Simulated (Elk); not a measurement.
# Energy-loss spectra of BAs at finite momentum

What would EELS show for BAs at finite q?

Program: Elk 11.2.3 (patched build). Level of theory: DFT, PBE, all-electron APW+lo, Dirac cores, scalar-relativistic bands, linear-response TDDFT with the ALDA kernel, finite momentum transfer. Results are calculated unless marked as measured.

Most raw output is cut from this account.

## Step 1: Set-up

The structure is cubic, space group F-43m (No. 216). The conventional cell has a = 4.777 Å, b = 4.777 Å, c = 4.777 Å, α = 90.00°, β = 90.00°, γ = 90.00°. As has 4 B at 2.07 Å nearest. Nearest to B lie 4 As at 2.07 Å. Farther neighbours are not listed.

## Step 2: Ground state

First the ground state: is it a metal or has it a gap?

This step: DFT, PBE, all-electron APW+lo, Dirac cores, scalar-relativistic bands, ground state (Elk 11.2.3 (patched build)).

elk.in

```
tasks
  0
  120

xctype
  20

nempty
  10

lorbcnd
  .true.

rgkmax
  7.0

swidth
  0.0018375

maxscl
  100

epsengy
  1e-05

sppath
  './'

avec
  0.000000000000 4.513610848669 4.513610848669
  4.513610848669 0.000000000000 4.513610848669
  4.513610848669 4.513610848669 0.000000000000

atoms
  2
  'As.in'
  1
  0.750000000000 0.750000000000 0.750000000000   0.000 0.000 0.000
  'B.in'
  1
  0.000000000000 0.000000000000 0.000000000000   0.000 0.000 0.000

ngridk
  9 9 9

vkloff
  0.0500 0.1500 0.2500
```

Command:

```bash
$ OMP_NUM_THREADS=2 elk
```

The job ended after 2.6 min (2 threads of Intel Xeon Platinum 8375C at 2.90GHz (Ice Lake), shared host; peak memory 0.2 GiB; 5 min of CPU time).

This step gave:

* total energy: -2286 Ha
* Fermi energy: 8.509 eV
* DOS at the Fermi level: 1.20e-6 states/eV/cell
* gap on the k-mesh: 1.231 eV
* direct gap on the mesh: 3.282 eV

There is a gap, 1.23 eV on this mesh (points off the mesh can give less).

## Step 3: Loss at finite momentum

The inverse dielectric function at finite momentum is what electrons and inelastic X-rays measure.

This step: DFT, PBE, all-electron APW+lo, Dirac cores, scalar-relativistic bands, linear-response TDDFT with the ALDA kernel, finite momentum transfer (Elk 11.2.3 (patched build)).

elk.in: that of step 2 with these lines changed.

```diff
@@ -1,4 +1,12 @@
 tasks
-  0
-  120
+  320
+
+fxctype
+  3
+
+gmaxrf
+  3
+
+vecql
+  0.000000000000 0.000000000000 0.111111111111
 
@@ -17,9 +25,7 @@
 swidth
-  0.0018375
+  0.0073499
 
-maxscl
-  100
-
-epsengy
-  1e-05
+wplot
+  400 100 0
+  0.0 1.10248
```

Command:

```bash
$ OMP_NUM_THREADS=2 elk
```

It took 2.9 min on 2 threads; peak memory 0.14 GiB.

Numbers from this step:

* centre of weight of the strongest loss peak in the window: 21.85 eV

|q| = 0.25 Å⁻¹. The momentum lies along (0.58, 0.58, -0.58); sum at mesh points, not converged in k. Table of loss function −Im 1/ε(q,E), q = 0.25 Å⁻¹ by energy loss; read off at these points:

energy loss (eV), loss function −Im 1/ε(q,E), q = 0.25 Å⁻¹ and a bar:
```
      1.0       0.00 
      2.0       0.00 
      3.0       0.01 
      4.0       0.02 
      5.0       0.03 
      6.0       0.04 
      7.0       0.06 
      8.0       0.08 #
      9.0       0.12 #
     10.0       0.20 #
     11.0       0.18 #
     12.0       0.24 ##
     13.0       0.42 ###
     14.0       0.42 ###
     15.0       0.57 ####
     16.0       0.74 #####
     17.0       1.01 #######
     18.0       1.49 ##########
     19.0       1.89 #############
     20.0       2.37 ################
     21.0       3.64 #########################
     21.4       4.36 ##############################
     22.0       3.68 #########################
     23.0       3.36 #######################
     24.0       1.60 ###########
     25.0       0.97 #######
     26.0       0.68 #####
     27.0       0.51 ####
     28.0       0.41 ###
     29.0       0.31 ##
```

The loss function −Im 1/ε(q,E), q = 0.25 Å⁻¹ has its highest peak at 21.4 eV.

## Step 4: Loss at larger momentum

At finite momentum transfer the loss function −Im 1/ε shows plasmons and single-particle transitions.

This step: DFT, PBE, all-electron APW+lo, Dirac cores, scalar-relativistic bands, RPA, finite momentum transfer (Elk 11.2.3 (patched build)).

elk.in: that of step 3 with these lines changed.

```diff
@@ -4,3 +4,3 @@
 fxctype
-  3
+  1
 
@@ -10,3 +10,3 @@
 vecql
-  0.000000000000 0.000000000000 0.111111111111
+  1.555555555556 0.000000000000 0.000000000000
 
@@ -29,3 +29,3 @@
   400 100 0
-  0.0 1.10248
+  0.0 1.46997
```

Command:

```bash
$ OMP_NUM_THREADS=2 elk
```

The job ended after 2.9 min (2 threads; peak memory 0.14 GiB; 5.7 min of CPU time).

The loss function −Im 1/ε(q,E), q = 3.54 Å⁻¹ has structure finer than the step of the table below, so its rows give means over 1 eV, whole bins alone (the curve runs from 0.1000 to 36.3 eV). Peaks (eV: height): 19.3: 0.104, 30.0: 0.144, 34.2: 0.142.

|q| = 3.54 Å⁻¹. The momentum lies along (-0.58, 0.58, 0.58); shown as far as the bands summed reach, 36 eV; sum at mesh points, not converged in k. The loss function −Im 1/ε(q,E), q = 3.54 Å⁻¹ by energy loss; means over each step:

```csv
energy loss (eV),"loss function −Im 1/ε(q,E), q = 3.54 Å⁻¹"
1,2.8e-4
2,7.0e-4
3,0.00235
4,0.00903
5,0.0141
6,0.0246
7,0.0364
8,0.0377
9,0.0477
10,0.0536
11,0.0593
12,0.0671
13,0.0780
14,0.0768
15,0.0769
16,0.0798
17,0.0881
18,0.0913
19,0.0999
20,0.0972
21,0.0937
22,0.0964
23,0.0874
24,0.0846
25,0.0976
26,0.101
27,0.0972
28,0.114
29,0.120
30,0.132
31,0.131
32,0.128
33,0.123
34,0.135
35,0.130
```

## Step 5: Summary of results

| Quantity | Value |
| --- | --- |
| centre of weight of the strongest loss peak in the window (loss at finite momentum, q = 0.25 per Å) | 21.9 eV |

**Reading.** At q = 0.25 Å⁻¹ the loss function has distinct maxima near 21.4 eV. Heights and fine structure depend on the k-mesh and the broadening typed. The window ends at 30 eV, and stronger loss can lie above it. Excitons are missing, and the PBE gap shifts the onset of loss.

[Machine, clock and banner lines and Python warnings are left out of the logs.]

[Logs are printed without paths, hosts, clocks, repeated set-up lines and the standing remarks that a program may print on its own settings, such as how far it seeks lower states.]

[Hosts, paths, dates, database ids (printed as entryN), source tags and the programs' standing remarks are cut or masked in the printed files.]
